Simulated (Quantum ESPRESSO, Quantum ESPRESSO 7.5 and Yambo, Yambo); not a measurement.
# Quasiparticle gap of ZrS2 (P-3m1) in Yambo

How does a plane-wave GW calculation on ZrS2 (P-3m1) run from the first input to the gap?

Main program and level: Quantum ESPRESSO 7.5 and Yambo 5.3.0; PBE and many-body steps on it, plane waves.

**Experimental background.**

- Gap 1.68 eV: fundamental indirect gap, quoted from earlier experiment; bulk crystal (quoted in “Stress-Tuned Optical Transitions in Layered 1T-MX2 (M= Hf, Zr, Sn; X= S, Se) Crystals”, 2022, arxiv:2210.12074).

Report form: the programs' logs are mostly left out.

## 1. The starting structure

The structure is trigonal, space group P-3m1 (No. 164). The conventional cell has a = 3.691 Å, b = 3.691 Å, c = 6.041 Å, α = 90.00°, β = 90.00°, γ = 120.00°. Zr has 6 S at 2.57 Å nearest. S has 3 Zr at 2.57 Å nearest. Farther neighbours and most contacts between anions are not listed.

The cell and positions are those that the Materials Project relaxed with its own functionals (PBE, PBE+U or r2SCAN), kept fixed.

## 2. Ground state

This step: Quantum ESPRESSO 7.5; DFT, PBE, plane waves, norm-conserving pseudopotentials.

The ground-state density comes first.

Input file pw.in:

```
&control
  calculation = 'scf'
  prefix = 'x'
  outdir = 'o'
  pseudo_dir = 'pseudo'
/
&system
  ibrav = 0
  nat = 3
  ntyp = 2
  ecutwfc = 58.0
  nbnd = 17
  force_symmorphic = .true.
/
&electrons
  conv_thr = 1e-10
  electron_maxstep = 80
  mixing_beta = 0.5
/
ATOMIC_SPECIES
  Zr 91.224 Zr.upf
  S 32.06 S.upf
CELL_PARAMETERS angstrom
  3.6913825498 0.0000000000 0.0000000000
  -1.8456912749 3.1968310632 0.0000000000
  0.0000000000 0.0000000000 6.0410770100
ATOMIC_POSITIONS crystal
  Zr 0.0000000000 0.0000000000 0.0000000000
  S 0.6666666667 0.3333333333 0.7620900300
  S 0.3333333333 0.6666666667 0.2379099700
K_POINTS automatic
  6 6 4 0 0 0
```

The run is started by

```console
> OMP_NUM_THREADS=1 mpirun -n 4 pw.x -nk 4 -in pw.in > pw.out
```

It took 6.2 s on 4 MPI ranks of AMD EPYC 7R43, shared host; peak memory 0.29 GiB.

Numbers from this step:

```
total energy               : -1982.7689 eV
gap                        : 1.069 eV
k of the valence top       : 0, 0, 0
k of the conduction bottom : 0, -0.5, -0.5
least direct gap           : 1.628 eV
```

The gap is indirect, with the least direct gap 0.56 eV higher.

## 3. Bands along the symmetry lines

Levels along a band path, at the cheap level, show where the edges lie and whether the meshes to come will hold them.

Input file pw.in:

```
&control
  calculation = 'bands'
  prefix = 'x'
  outdir = 'o'
  pseudo_dir = 'pseudo'
/
&system
  ibrav = 0
  nat = 3
  ntyp = 2
  ecutwfc = 58.0
  nbnd = 18
  force_symmorphic = .true.
/
&electrons
  conv_thr = 1e-9
  electron_maxstep = 80
  diago_full_acc = .true.
  diago_thr_init = 5e-6
/
ATOMIC_SPECIES
  Zr 91.224 Zr.upf
  S 32.06 S.upf
CELL_PARAMETERS angstrom
  3.6913825498 0.0000000000 0.0000000000
  -1.8456912749 3.1968310632 0.0000000000
  0.0000000000 0.0000000000 6.0410770100
ATOMIC_POSITIONS crystal
  Zr 0.0000000000 0.0000000000 0.0000000000
  S 0.6666666667 0.3333333333 0.7620900300
  S 0.3333333333 0.6666666667 0.2379099700
K_POINTS crystal
  75
  0.00000000 0.00000000 0.00000000 1
  0.06250000 0.00000000 0.00000000 1
  0.12500000 0.00000000 0.00000000 1
  0.18750000 0.00000000 0.00000000 1
  0.25000000 0.00000000 0.00000000 1
  0.31250000 0.00000000 0.00000000 1
  0.37500000 0.00000000 0.00000000 1
  0.43750000 0.00000000 0.00000000 1
  0.50000000 0.00000000 0.00000000 1
  0.47916667 0.04166667 0.00000000 1
  0.45833333 0.08333333 0.00000000 1
  0.43750000 0.12500000 0.00000000 1
  0.41666666 0.16666666 0.00000000 1
  0.39583333 0.20833333 0.00000000 1
  0.37500000 0.25000000 0.00000000 1
  0.35416666 0.29166666 0.00000000 1
  0.33333333 0.33333333 0.00000000 1
  0.29166666 0.29166666 0.00000000 1
  0.25000000 0.25000000 0.00000000 1
  0.20833333 0.20833333 0.00000000 1
  0.16666666 0.16666666 0.00000000 1
  0.12500000 0.12500000 0.00000000 1
  0.08333333 0.08333333 0.00000000 1
  0.04166667 0.04166667 0.00000000 1
  0.00000000 0.00000000 0.00000000 1
  0.00000000 0.00000000 0.06250000 1
  0.00000000 0.00000000 0.12500000 1
  0.00000000 0.00000000 0.18750000 1
  0.00000000 0.00000000 0.25000000 1
  0.00000000 0.00000000 0.31250000 1
  0.00000000 0.00000000 0.37500000 1
  0.00000000 0.00000000 0.43750000 1
  0.00000000 0.00000000 0.50000000 1
  0.06250000 0.00000000 0.50000000 1
  0.12500000 0.00000000 0.50000000 1
  0.18750000 0.00000000 0.50000000 1
  0.25000000 0.00000000 0.50000000 1
  0.31250000 0.00000000 0.50000000 1
  0.37500000 0.00000000 0.50000000 1
  0.43750000 0.00000000 0.50000000 1
  0.50000000 0.00000000 0.50000000 1
  0.47916667 0.04166667 0.50000000 1
  0.45833333 0.08333333 0.50000000 1
  0.43750000 0.12500000 0.50000000 1
  0.41666666 0.16666666 0.50000000 1
  0.39583333 0.20833333 0.50000000 1
  0.37500000 0.25000000 0.50000000 1
  0.35416666 0.29166666 0.50000000 1
  0.33333333 0.33333333 0.50000000 1
  0.29166666 0.29166666 0.50000000 1
  0.25000000 0.25000000 0.50000000 1
  0.20833333 0.20833333 0.50000000 1
  0.16666666 0.16666666 0.50000000 1
  0.12500000 0.12500000 0.50000000 1
  0.08333333 0.08333333 0.50000000 1
  0.04166667 0.04166667 0.50000000 1
  0.00000000 0.00000000 0.50000000 1
  0.50000000 0.00000000 0.50000000 1
  0.50000000 0.00000000 0.43750000 1
  0.50000000 0.00000000 0.37500000 1
  0.50000000 0.00000000 0.31250000 1
  0.50000000 0.00000000 0.25000000 1
  0.50000000 0.00000000 0.18750000 1
  0.50000000 0.00000000 0.12500000 1
  0.50000000 0.00000000 0.06250000 1
  0.50000000 -0.00000000 0.00000000 1
  0.33333333 0.33333333 0.50000000 1
  0.33333333 0.33333333 0.43750000 1
  0.33333333 0.33333333 0.37500000 1
  0.33333333 0.33333333 0.31250000 1
  0.33333333 0.33333333 0.25000000 1
  0.33333333 0.33333333 0.18750000 1
  0.33333333 0.33333333 0.12500000 1
  0.33333333 0.33333333 0.06250000 1
  0.33333333 0.33333333 0.00000000 1
```

Wall time 5.4 s (4 MPI ranks); peak memory 0.26 GiB; 20 s of CPU time.

This step gave:

- gap: 1.023 eV
- k of the valence top: 0.125, 0, 0
- k of the conduction bottom: 0.5, 0, 0.5
- least direct gap: 1.628 eV

The gap is 1.023 eV, −0.046 eV from the run before at this level.

The electronic bands at the labelled points (eV, zero at the top of the highest filled band):

| point | band 9 | band 10 | band 11 | band 12 | band 13 | band 14 | band 15 | band 16 |
| --- | --- | --- | --- | --- | --- | --- | --- | --- |
| Γ | -2.77 | -0.09 | -0.09 | -0.05 | 1.58 | 1.58 | 2.42 | 5.00 |
| halfway | -2.49 | -2.42 | -0.98 | -0.36 | 1.49 | 2.70 | 3.02 | 4.84 |
| M | -2.45 | -2.35 | -1.65 | -1.17 | 1.19 | 3.23 | 3.49 | 5.67 |
| halfway | -2.28 | -2.11 | -2.02 | -1.46 | 1.86 | 3.17 | 3.26 | 5.02 |
| K | -3.26 | -1.98 | -1.98 | -1.42 | 2.19 | 3.18 | 3.18 | 4.99 |
| halfway | -2.88 | -2.19 | -1.59 | -0.46 | 1.93 | 2.45 | 3.32 | 4.43 |
| Γ | -2.77 | -0.09 | -0.09 | -0.05 | 1.58 | 1.58 | 2.42 | 5.00 |
| halfway | -2.76 | -0.77 | -0.14 | -0.14 | 1.57 | 1.57 | 2.63 | 5.13 |
| A | -2.75 | -1.57 | -0.18 | -0.18 | 1.56 | 1.56 | 2.74 | 5.28 |
| halfway | -2.51 | -2.06 | -0.97 | -0.66 | 1.41 | 2.74 | 3.30 | 4.44 |
| L | -2.56 | -2.20 | -0.97 | -0.79 | 1.02 | 3.23 | 3.49 | 5.29 |
| halfway | -2.30 | -2.24 | -1.72 | -1.08 | 1.65 | 3.18 | 3.21 | 4.97 |
| H | -3.04 | -1.85 | -1.75 | -1.75 | 2.29 | 2.93 | 2.93 | 5.50 |
| halfway | -2.48 | -1.84 | -1.63 | -0.64 | 2.09 | 2.18 | 3.47 | 4.65 |
| A | -2.75 | -1.57 | -0.18 | -0.18 | 1.56 | 1.56 | 2.74 | 5.28 |
| jump to L | -2.56 | -2.20 | -0.97 | -0.79 | 1.02 | 3.23 | 3.49 | 5.29 |
| halfway | -2.51 | -2.23 | -1.20 | -1.07 | 1.12 | 3.23 | 3.49 | 5.47 |
| M | -2.45 | -2.35 | -1.65 | -1.17 | 1.19 | 3.23 | 3.49 | 5.67 |
| jump to H | -3.04 | -1.85 | -1.75 | -1.75 | 2.29 | 2.93 | 2.93 | 5.50 |
| halfway | -3.19 | -1.86 | -1.86 | -1.62 | 2.24 | 3.05 | 3.05 | 5.24 |
| K | -3.26 | -1.98 | -1.98 | -1.42 | 2.19 | 3.18 | 3.18 | 4.99 |

## 4. Empty states on the mesh, 6×6×4 mesh, 98 bands

The sums over transitions need many empty states on a uniform mesh; this step solves for them.

Input file pw.in:

```
&control
  calculation = 'nscf'
  prefix = 'x'
  outdir = 'o'
  pseudo_dir = 'pseudo'
/
&system
  ibrav = 0
  nat = 3
  ntyp = 2
  ecutwfc = 58.0
  nbnd = 98
  force_symmorphic = .true.
/
&electrons
  conv_thr = 1e-9
  electron_maxstep = 80
  diago_full_acc = .true.
  diago_thr_init = 5e-6
/
ATOMIC_SPECIES
  Zr 91.224 Zr.upf
  S 32.06 S.upf
CELL_PARAMETERS angstrom
  3.6913825498 0.0000000000 0.0000000000
  -1.8456912749 3.1968310632 0.0000000000
  0.0000000000 0.0000000000 6.0410770100
ATOMIC_POSITIONS crystal
  Zr 0.0000000000 0.0000000000 0.0000000000
  S 0.6666666667 0.3333333333 0.7620900300
  S 0.3333333333 0.6666666667 0.2379099700
K_POINTS automatic
  6 6 4 0 0 0
```

Run time: 11 s. Hardware: 4 MPI ranks; peak memory 0.36 GiB.

Numbers from this step:

```
gap                                                           : 1.069 eV
k of the valence top                                          : 0, 0, 0
k of the conduction bottom                                    : 0, -0.5, -0.5
least direct gap                                              : 1.628 eV
k points computed                                             : 24
lowest point of the top converged band, above the valence top : 55.3957 eV
```

On this mesh the gap is 1.069 eV.

## 5. Conversion and set-up

This step: Yambo 5.3.0; conversion and set-up on PBE, plane waves, norm-conserving pseudopotentials.

The states are converted to the many-body program's format and the q mesh is built.

The run is started by

```console
> (cd o/x.save; p2y > p2y.log; mv SAVE ../..); yambo > setup.log
```

## 6. Screening and self-energy, 6×6×4 mesh, 98 bands, screening to 108.8 eV

G0W0 replaces the xc potential by the self-energy, built once from these orbitals. Only a window of levels is corrected, while the sums run over the empty bands that the input names.

This step: G0W0 on PBE, plane waves, norm-conserving pseudopotentials.

Input file gw1.in:

```
HF_and_locXC
gw0
dyson
ppa
em1d
rim_cut
RandQpts= 1000000
RandGvec= 1 RL
EXXRLvcs= 58 Ry
VXCRLvcs= 232 Ry
Chimod= "HARTREE"
% BndsRnXp
 1 | 98 |
%
NGsBlkXp= 8 Ry
% LongDrXp
 1 | 1 | 1 |
%
% GbndRnge
 1 | 98 |
%
DysSolver= "n"
ExtendOut
PPAPntXp= 27.21138 eV
% QPkrange
 1 | 1 | 11 | 14 |
 12 | 12 | 11 | 14 |
%
```

The run is started by

```console
> OMP_NUM_THREADS=1 mpirun -n 4 yambo -F gw1.in -J gw1 -C gw1 > gw1.log
```

This step gave:

* G0W0 gap on the points computed: 2.116 eV
* starting gap on the mesh: 1.069 eV
* k of the valence top: 0, 0, 0
* k of the conduction bottom: 0, -0.5, -0.5
* least direct G0W0 gap on the computed points: 2.878 eV
* Z at the valence top: 0.7742
* Z at the conduction bottom: 0.7903

The gap on the mesh goes from 1.07 eV to 2.12 eV, a correction of +1.05 eV.

Limits: finite bands, cutoff and mesh; no spin-orbit coupling. v1 is the top filled band, c1 the lowest empty one. Levels before and after the correction, in eV, zero at the valence-band top of each column:

|  | conduction bottom | valence top |
| --- | --- | --- |
| Kohn-Sham | 1.07 | 0.00 |
| G0W0 | 2.12 | 0.00 |

|  | level | energy (eV) |
| --- | --- | --- |
| Kohn-Sham | Γ v2 | -0.042 |
| Kohn-Sham | Γ v1 | 0.000 |
| Kohn-Sham | Γ c1-c2 | 1.628 |
| Kohn-Sham | (0 -0.5 -0.5) v2 | -0.928 |
| Kohn-Sham | (0 -0.5 -0.5) v1 | -0.748 |
| Kohn-Sham | (0 -0.5 -0.5) c1 | 1.069 |
| Kohn-Sham | (0 -0.5 -0.5) c2 | 3.272 |
| G0W0 | Γ v2 | -0.017 |
| G0W0 | Γ v1 | 0.000 |
| G0W0 | Γ c1-c2 | 2.879 |
| G0W0 | (0 -0.5 -0.5) v2 | -0.990 |
| G0W0 | (0 -0.5 -0.5) v1 | -0.801 |
| G0W0 | (0 -0.5 -0.5) c1 | 2.116 |
| G0W0 | (0 -0.5 -0.5) c2 | 4.724 |

## 7. Where the time went

Times are wall times on the hardware named with each run, good to a factor of about two.

| step | time | memory (GiB) |
| --- | --- | --- |
| ground state | 6.2 s | 0.29 |
| bands along the symmetry lines | 5.4 s | 0.26 |
| empty states on the mesh | 11 s | 0.36 |

## 8. Summary of results

- PBE gap: 1.02 eV, indirect
- G0W0 gap on the mesh: 2.12 eV
- G0W0 gap over the zone (rigid shift): 2.07 eV
- GW settings: 6×6×4 mesh, 98 bands, screening to 108.8 eV, Godby-Needs plasmon pole
- known limits: not at the basis limit; no spin-orbit coupling

In words: G0W0 moves the gap on the mesh from 1.07 eV to 2.12 eV (+1.05 eV), with Z of 0.77 and 0.79 at the edges. The mesh misses the band edges by 0.05 eV in all; a rigid shift gives 2.07 eV for the zone. Only 2 of the mesh's irreducible points were corrected, so a valley elsewhere could overtake. The dearest step here is «screening and self-energy». Against experiment, by G0W0@PBE: the gap of 2.07 eV lies +0.39 eV from the measured 1.68 eV (indirect, quoted 2022). The calculation has static nuclei and no excitons; a measured gap holds zero-point and thermal motion, which mostly lowers it. Bands and cutoff are finite, so the gap is not at the basis limit. The miss can reach some tenths of an eV and take either sign; the mesh is an error of its own. In the G0W0 run levels were corrected at 2 k points alone, so a gap called «on the mesh» is the least over those, and an edge elsewhere would be missed. The many-body steps are scalar-relativistic: spin-orbit coupling is not in them.

[Paths, hosts, dates, memory and timing lines, banners, echoed tables and standing remarks are left out of the program output.]

[Logs are printed without paths, hosts, clocks, repeated set-up lines and the standing remarks that a program may print on its own settings, such as how far it seeks lower states.]

[Runs of the session that timed out or met a known fault of the program may be left out.]

[Hosts, paths, dates, database ids (printed as entryN), source tags and the programs' standing remarks are cut or masked in the printed files.]
